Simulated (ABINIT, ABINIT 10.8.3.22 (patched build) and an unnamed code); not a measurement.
**Li2O (Fm-3m): one GW calculation in two programs**

At matched settings, how closely do two programs agree for Li2O (Fm-3m)?

Main program and level: ABINIT 10.8.3.22 (patched build) and the unnamed code; LDA and many-body steps on it, plane waves.

## (1) The starting structure

It takes space group Fm-3m (No. 225, cubic). Conventional cell: a = 4.610 Å, b = 4.610 Å, c = 4.610 Å, α = 90.00°, β = 90.00°, γ = 90.00°. Li has 4 O at 2.00 Å nearest. Nearest to O lie 8 Li at 2.00 Å. Farther neighbours and most contacts between anions are not listed.

As a file:

```cif
data_structure
_symmetry_space_group_name_H-M 'Fm-3m'
_symmetry_Int_Tables_number 225
_cell_length_a 4.6100
_cell_length_b 4.6100
_cell_length_c 4.6100
_cell_angle_alpha 90.000
_cell_angle_beta 90.000
_cell_angle_gamma 90.000
_cell_volume 97.97
loop_
_atom_site_label
_atom_site_type_symbol
_atom_site_symmetry_multiplicity
_atom_site_Wyckoff_symbol
_atom_site_fract_x
_atom_site_fract_y
_atom_site_fract_z
_atom_site_occupancy
Li1 Li 8 c 0.25000 0.75000 0.75000 1
O1 O 4 a 0.00000 0.00000 0.00000 1
```

The cell and positions come from the Crystallography Open Database and are kept as given unless a step says otherwise.

## (2) Empty states on the mesh, 4×4×4 mesh, 85 bands

This step: ABINIT 10.8.3.22 (patched build); DFT, LDA, plane waves, norm-conserving pseudopotentials.

The sums over transitions need many empty states on a uniform mesh; this step solves for them.

run.abi reads:

```
acell 3*1.0 Angstrom
rprim 
  -0.000000000000 2.305000000000 2.305000000000
  2.305000000000 0.000000000000 2.305000000000
  2.305000000000 2.305000000000 -0.000000000000
ntypat 2
znucl 3 8
natom 3
typat 1 1 2
xred 
  0.250000000000 0.250000000000 0.250000000000
  0.750000000000 0.750000000000 0.750000000000
  0.000000000000 0.000000000000 0.000000000000
pp_dirpath "pseudos"
pseudos "Li.upf, O.upf"
ecut 36
ngkpt 4 4 4
nshiftk 1
shiftk 0 0 0
kptopt 1
chksymbreak 0
iscf -2
irdden 1
istwfk *1
nband 85
nbdbuf 6
tolwfr 1e-09
nstep 60
prtvol 0
indata_prefix "in"
outdata_prefix "out"
tmpdata_prefix "tmp"
```

Launch:

```sh
$ abinit run.abi > log
```

Numbers of over 12 decimals in the logs are rounded to 6 here.

The program printed:

```text
.Version 10.8.3.22 of ABINIT. v10.8.2 released Aug 2026.

 Symmetries : space group Fm -3 m (#225); Bravais cF (face-center cubic)
[... echo of the input left out ...]
== DATASET  1 ==================================================================
-   mpi_nproc: 1, omp_nthreads: -1 (-1 if OMP is not activated)

--- !DatasetInfo
iteration_state: {dtset: 1, }
dimensions: {natom: 3, nkpt: 8, mband: 85, nsppol: 1, nspinor: 1, nspden: 1, mpw: 1724, }
cutoff_energies: {ecut:  36.0, pawecutdg:  -1.0, }
[...]
3.77646    3.77646    3.86416    3.86416    3.86416    4.15636    4.15636    4.15636
   4.18304    4.44255    4.44255    4.52876    4.52876    4.52876    4.53340    4.53340
   4.53340    4.59619    4.59619    4.59620    4.60237
 prteigrs : prtvol=0 or 1, do not print more k-points.

== END DATASET(S) ==============================================================
================================================================================

 -outvars: echo values of variables after computation  --------
            nband          85
             nkpt           8
          spgroup         225
 [... the other variables as echoed above ...]

 Calculation completed.
```

Elapsed: 25 s, on 1 MPI rank of Arm Neoverse V1, shared host; peak memory 0.07 GiB.

Numbers from this step:

```yaml
gap: 4.840 eV
k_of_the_valence_top: 0, 0, 0
k_of_the_conduction_bottom: 0.5, 0.5, 0
least_direct_gap: 5.306 eV
k_points_computed: 8
lowest_point_of_the_top_converged_band_above_the_valence_top: 109.9971 eV
```

On this mesh the gap is 4.840 eV.

The density comes from a self-consistent run that is not shown.

## (3) Screening, 4×4×4 mesh, 35 bands, screening to 141.5 eV

The RPA dielectric matrix is built and inverted for each q.

This step: RPA screening on LDA, plane waves, norm-conserving pseudopotentials.

Edit run.abi of step 2 so:

```diff
@@ -21,10 +21,11 @@
 chksymbreak 0
-iscf -2
-irdden 1
 istwfk *1
-nband 85
-nbdbuf 6
-tolwfr 1e-09
-nstep 60
-prtvol 0
+occopt 1
+irdwfk 1
+optdriver 3
+nband 35
+ecuteps 5.2
+inclvkb 2
+awtr 1
+symchi 1
 indata_prefix "in"
```

Launch:

```sh
$ abinit run.abi > log
```

The program printed:

```text
.Version 10.8.3.22 of ABINIT. v10.8.2 released Aug 2026.

 Symmetries : space group Fm -3 m (#225); Bravais cF (face-center cubic)
[... echo of the input left out ...]
== DATASET  1 ==================================================================
-   mpi_nproc: 1, omp_nthreads: -1 (-1 if OMP is not activated)

--- !DatasetInfo
iteration_state: {dtset: 1, }
dimensions: {natom: 3, nkpt: 8, mband: 35, nsppol: 1, nspinor: 1, nspden: 1, mpw: 1724, }
cutoff_energies: {ecut:  36.0, pawecutdg:  -1.0, }
electrons: {nelect:   1.20000000E+01, charge:   0.00000000E+00, occopt:   1.00000000E+00, tsmear:   1.00000000E-02, }

 SCREENING: Calculation of the susceptibility and dielectric matrices

 Based on a program developped by R.W. Godby, V. Olevano, G. Onida, and L. Reining.
 Incorporated in ABINIT by V. Olevano, G.-M. Rignanese, and M. Torrent.
.Using double precision arithmetic ; gwpc =  8

[... cell and pseudopotentials left out ...]
--------------------------------------------------------------------------------

 ==== K-mesh for the wavefunctions ====
 Number of points in the irreducible wedge :     8
[... list of points left out ...]
 Together with 48 symmetry operations and time-reversal symmetry
 yields    64 points in the full Brillouin Zone.

 ==== Q-mesh for the screening function ====
 Number of points in the irreducible wedge :     8
[... list of points left out ...]
 Together with 48 symmetry operations and time-reversal symmetry
 yields    64 points in the full Brillouin Zone.

 setmesh: FFT mesh size selected  =    24x   24x   24
          total number of points  =        13824

 vcoul_init : cutoff-mode = AUXILIARY_FUNCTION
 q-points for optical limit:   1
     1)      0.000010    0.000020    0.000030

- screening: taking advantage of time-reversal symmetry
- Maximum band index for partially occupied states nbvw = 6
- Remaining bands to be divided among processors   nbcw = 29
- Number of bands treated by each node ~29

 Number of electrons calculated from density =   12.0000; Expected =   12.0000
 average of density, n =  0.072601
 r_s =    1.4870
 omega_plasma =   25.9912 [eV]

 calculating chi0 at frequencies [eV] :
  1    0.000000E+00    0.000000E+00
  2    0.000000E+00    2.599121E+01

--------------------------------------------------------------------------------
  q-point number  1        q = ( 0.000000, 0.000000, 0.000000) [r.l.u.]
--------------------------------------------------------------------------------
[... chi0 elements left out ...]
 For q-point:  0.000010 0.000020 0.000030
  dielectric constant =   2.8325
  dielectric constant without local fields =   3.0831

  Average fulfillment of the sum rule on Im[epsilon] for q-point    1 :     48.61  [%]
[... wings left out ...]
  q-point number  2        q = ( 0.250000, 0.000000, 0.000000) [r.l.u.]
--------------------------------------------------------------------------------
[... chi0 elements left out ...]
  Average fulfillment of the sum rule on Im[epsilon] for q-point    2 :     68.05  [%]

 [... 6 further q-points ...]
```

The job ended after 8 s (1 MPI rank; peak memory 0.13 GiB).

This step gave:

| Item | Value |
| --- | --- |
| ε∞ with local fields, on this mesh, along the program's q direction | 2.833 |
| the same without local fields | 3.083 |
| plasma frequency | 25.99 eV |
| plane waves in the screening matrix | 89 |

Local fields lower ε∞ by 8 %. On a Γ-centred mesh this coarse the value itself is usually too large, while a short band sum pulls it down.

## (4) ABINIT, norm-conserving, Godby-Needs plasmon pole

The self-energy is evaluated for the states that the input lists, and the levels follow from it, in one-shot runs by the linearised quasiparticle equation.

This step: G0W0 on LDA, plane waves, norm-conserving pseudopotentials.

Edit run.abi of step 3 so:

```diff
@@ -24,8 +24,17 @@
 irdwfk 1
-optdriver 3
+optdriver 4
 nband 35
+gwcalctyp 0
+ecutsigx 36
+symsigma 1
+nkptgw 2
+kptgw 
+  0.0000000000 0.0000000000 0.0000000000
+  0.5000000000 0.5000000000 0.0000000000
+bdgw 
+  4 10
+  5 9
 ecuteps 5.2
-inclvkb 2
-awtr 1
-symchi 1
+irdscr 1
+ppmodel 1
 indata_prefix "in"
```

Launch:

```sh
$ abinit run.abi > log
```

The program printed:

```text
.Version 10.8.3.22 of ABINIT. v10.8.2 released Aug 2026.

 Symmetries : space group Fm -3 m (#225); Bravais cF (face-center cubic)
[... echo of the input left out ...]
== DATASET  1 ==================================================================
-   mpi_nproc: 1, omp_nthreads: -1 (-1 if OMP is not activated)

--- !DatasetInfo
iteration_state: {dtset: 1, }
dimensions: {natom: 3, nkpt: 8, mband: 35, nsppol: 1, nspinor: 1, nspden: 1, mpw: 1724, }
cutoff_energies: {ecut:  36.0, pawecutdg:  -1.0, }
electrons: {nelect:   1.20000000E+01, charge:   0.00000000E+00, occopt:   1.00000000E+00, tsmear:   1.00000000E-02, }

 SIGMA: Calculation of the GW corrections

 Based on a program developped by R.W. Godby, V. Olevano, G. Onida, and L. Reining.
 Incorporated in ABINIT by V. Olevano, G.-M. Rignanese, and M. Torrent.
.Using double precision arithmetic ; gwpc =  8

[... cell and pseudopotentials left out ...]
--------------------------------------------------------------------------------

 ==== K-mesh for the wavefunctions ====
 Number of points in the irreducible wedge :     8
[... list of points left out ...]
 Together with 48 symmetry operations and time-reversal symmetry
 yields    64 points in the full Brillouin Zone.

 ==== Q-mesh for screening function ====
 Number of points in the irreducible wedge :     8
[... list of points left out ...]
 Together with 48 symmetry operations and time-reversal symmetry
 yields    64 points in the full Brillouin Zone.

 vcoul_init : cutoff-mode = AUXILIARY_FUNCTION
 q-points for optical limit:   1
     1)      0.000010    0.000020    0.000030
 setmesh: FFT mesh size selected  =    36x   36x   36
          total number of points  =        46656

 Number of electrons calculated from density =   12.0000; Expected =   12.0000
 average of density, n =  0.072601
 r_s =    1.4870
 omega_plasma =   25.9912 [eV]

 === KS Band Gaps ===
  >>>> For spin  1
   Minimum direct gap =   5.3066 [eV], located at k-point      :   0.0000  0.0000  0.0000
   Fundamental gap    =   4.8404 [eV], Top of valence bands at :   0.0000  0.0000  0.0000
                                       Bottom of conduction at :   0.5000  0.5000  0.0000
 SIGMA fundamental parameters:
 PLASMON POLE MODEL  1
 number of plane-waves for SigmaX                 1687
 number of plane-waves for SigmaC and W             89
 number of plane-waves for wavefunctions          1687
 number of bands                                    35
 number of independent spin polarizations            1
 number of spinorial components                      1
 number of k-points in IBZ                           8
 number of q-points in IBZ                           8
 number of symmetry operations                      48
 number of k-points in BZ                           64
 number of q-points in BZ                           64
 number of frequencies for dSigma/dE                 9
 frequency step for dSigma/dE [eV]                0.25
 number of omega for Sigma on real axis              0
 max omega for Sigma on real axis  [eV]           0.00
 zcut for avoiding poles [eV]                     0.10

 EPSILON^-1 parameters (SCR file):
 dimension of the eps^-1 matrix on file             89
 dimension of the eps^-1 matrix used                89
 number of plane-waves for wavefunctions          1687
 number of bands                                    35
 number of q-points in IBZ                           8
 number of frequencies                               2
 number of real frequencies                          1
 number of imag frequencies                          1

 matrix elements of self-energy operator (all in [eV])

 Perturbative Calculation

--- !SelfEnergy_ee
iteration_state: {dtset: 1, }
kpoint     : [   0.000,    0.000,    0.000, ]
spin       : 1
KS_gap     :    5.307
QP_gap     :    7.714
Delta_QP_KS:    2.408
data: !SigmaeeData |
     Band     E0 <VxcDFT>   SigX SigC(E0)      Z dSigC/dE  Sig(E)    E-E0       E
        4   0.575 -19.074 -24.686   4.251   0.790  -0.265 -20.149  -1.076  -0.500
        5   0.575 -19.074 -24.686   4.251   0.790  -0.265 -20.149  -1.076  -0.500
        6   0.575 -19.074 -24.686   4.251   0.790  -0.265 -20.149  -1.076  -0.500
        7   5.882 -10.964  -6.079  -3.312   0.847  -0.180  -9.632   1.332   7.214
        8  12.234  -9.780  -3.533  -3.784   0.858  -0.166  -7.667   2.113  14.347
        9  12.234  -9.780  -3.533  -3.784   0.858  -0.166  -7.667   2.113  14.347
[...]
--- !SelfEnergy_ee
iteration_state: {dtset: 1, }
kpoint     : [   0.500,    0.500,    0.000, ]
spin       : 1
KS_gap     :    6.272
QP_gap     :    8.888
Delta_QP_KS:    2.615
data: !SigmaeeData |
     Band     E0 <VxcDFT>   SigX SigC(E0)      Z dSigC/dE  Sig(E)    E-E0       E
[...]
7   5.416  -8.711  -3.876  -3.274   0.859  -0.164  -7.369   1.342   6.758
        8  13.891 -12.976  -5.959  -4.215   0.813  -0.230 -10.698   2.278  16.169
        9  13.891 -12.976  -5.959  -4.215   0.813  -0.230 -10.698   2.278  16.169

== END DATASET(S) ==============================================================
================================================================================

 -outvars: echo values of variables after computation  --------
           etotal      0.0000000000E+00
            nband          35
             nkpt           8
          spgroup         225
 [... the other variables as echoed above ...]

 Calculation completed.
```

Wall time 4.2 s (1 MPI rank); peak memory 0.14 GiB.

This step gave:

```yaml
g0w0_gap_on_the_points_computed: 7.258 eV
starting_gap_on_the_mesh: 4.840 eV
k_of_the_valence_top: 0, 0, 0
k_of_the_conduction_bottom: 0.5, 0.5, 0
z_at_the_valence_top: 0.79
z_at_the_conduction_bottom: 0.859
least_direct_g0w0_gap_on_the_computed_points: 7.714 eV
```

The gap on the mesh goes from 4.84 eV to 7.26 eV, a correction of +2.42 eV.

## (5) Screening, 4×4×4 mesh, 35 bands, screening to 141.5 eV

This step: RPA screening on LDA, plane waves, norm-conserving pseudopotentials.

Edit run.abi of step 4 so:

```diff
@@ -24,17 +24,14 @@
 irdwfk 1
-optdriver 4
+optdriver 3
 nband 35
-gwcalctyp 0
-ecutsigx 36
-symsigma 1
-nkptgw 2
-kptgw 
-  0.0000000000 0.0000000000 0.0000000000
-  0.5000000000 0.5000000000 0.0000000000
-bdgw 
-  4 10
-  5 9
 ecuteps 5.2
-irdscr 1
-ppmodel 1
+inclvkb 2
+awtr 1
+symchi 1
+gwcalctyp 2
+nfreqre 16
+freqremax 40 eV
+nfreqim 8
+spmeth 1
+nomegasf 120
 indata_prefix "in"
```

Launch:

```sh
$ abinit run.abi > log
```

The program printed:

```text
.Version 10.8.3.22 of ABINIT. v10.8.2 released Aug 2026.

 Symmetries : space group Fm -3 m (#225); Bravais cF (face-center cubic)
[... echo of the input left out ...]
== DATASET  1 ==================================================================
-   mpi_nproc: 1, omp_nthreads: -1 (-1 if OMP is not activated)

--- !DatasetInfo
iteration_state: {dtset: 1, }
dimensions: {natom: 3, nkpt: 8, mband: 35, nsppol: 1, nspinor: 1, nspden: 1, mpw: 1724, }
cutoff_energies: {ecut:  36.0, pawecutdg:  -1.0, }
electrons: {nelect:   1.20000000E+01, charge:   0.00000000E+00, occopt:   1.00000000E+00, tsmear:   1.00000000E-02, }

 SCREENING: Calculation of the susceptibility and dielectric matrices

 Based on a program developped by R.W. Godby, V. Olevano, G. Onida, and L. Reining.
 Incorporated in ABINIT by V. Olevano, G.-M. Rignanese, and M. Torrent.
.Using double precision arithmetic ; gwpc =  8

[... cell and pseudopotentials left out ...]
--------------------------------------------------------------------------------

 ==== K-mesh for the wavefunctions ====
 Number of points in the irreducible wedge :     8
[... list of points left out ...]
 Together with 48 symmetry operations and time-reversal symmetry
 yields    64 points in the full Brillouin Zone.

 ==== Q-mesh for the screening function ====
 Number of points in the irreducible wedge :     8
[... list of points left out ...]
 Together with 48 symmetry operations and time-reversal symmetry
 yields    64 points in the full Brillouin Zone.

 setmesh: FFT mesh size selected  =    24x   24x   24
          total number of points  =        13824

 vcoul_init : cutoff-mode = AUXILIARY_FUNCTION
 q-points for optical limit:   1
     1)      0.000010    0.000020    0.000030

- screening: taking advantage of time-reversal symmetry
- Maximum band index for partially occupied states nbvw = 6
- Remaining bands to be divided among processors   nbcw = 29
- Number of bands treated by each node ~29

 Number of electrons calculated from density =   12.0000; Expected =   12.0000
 average of density, n =  0.072601
 r_s =    1.4870
 omega_plasma =   25.9912 [eV]

 calculating chi0 at frequencies [eV] :
  1    0.000000E+00    0.000000E+00
  2    2.666667E+00    0.000000E+00
  3    5.333333E+00    0.000000E+00
[...]
23    0.000000E+00    6.619509E+01
 24    0.000000E+00    9.320341E+01

--------------------------------------------------------------------------------
  q-point number  1        q = ( 0.000000, 0.000000, 0.000000) [r.l.u.]
--------------------------------------------------------------------------------
[... chi0 elements left out ...]
  [... further frequencies ...]

 No. of calculated frequencies >  15, stop printing
 For q-point:  0.000010 0.000020 0.000030
  dielectric constant =   2.8369
  dielectric constant without local fields =   3.0884

  Average fulfillment of the sum rule on Im[epsilon] for q-point    1 :     48.61  [%]
[... wings left out ...]
  q-point number  2        q = ( 0.250000, 0.000000, 0.000000) [r.l.u.]
--------------------------------------------------------------------------------
[... chi0 elements left out ...]
  [... further frequencies ...]

 No. of calculated frequencies >  15, stop printing
  Average fulfillment of the sum rule on Im[epsilon] for q-point    2 :     68.05  [%]

 [... 6 further q-points ...]
```

Run time: 10 s. Hardware: 1 MPI rank; peak memory 0.15 GiB.

This step gave:

```yaml
eps_infinity_with_local_fields_on_this_mesh_along_the_program_s_q_direction: 2.837
the_same_without_local_fields: 3.088
plasma_frequency: 25.99 eV
plane_waves_in_the_screening_matrix: 89
```

(Part 1 of 2 ends here.)

[Paths, hosts, dates, memory and timing lines, banners, echoed tables and standing remarks are left out of the program output.]

[Logs are printed without paths, hosts, clocks, repeated set-up lines and the standing remarks that a program may print on its own settings, such as how far it seeks lower states.]

[Runs of the session that timed out or met a known fault of the program may be left out.]

[Hosts, paths, dates, database ids (printed as entryN), source tags and the programs' standing remarks are cut or masked in the printed files.]

[G0W0 gaps are taken among the corrected bands and points alone; a level outside them can change the order at an edge.]

[Where the unnamed code stands beside ABINIT at settings called matched, ABINIT's density can come from a denser mesh and the files from another edition; pairs whose starting gaps differed by over 0.03 eV were left out, so agreement reads better than it is.]
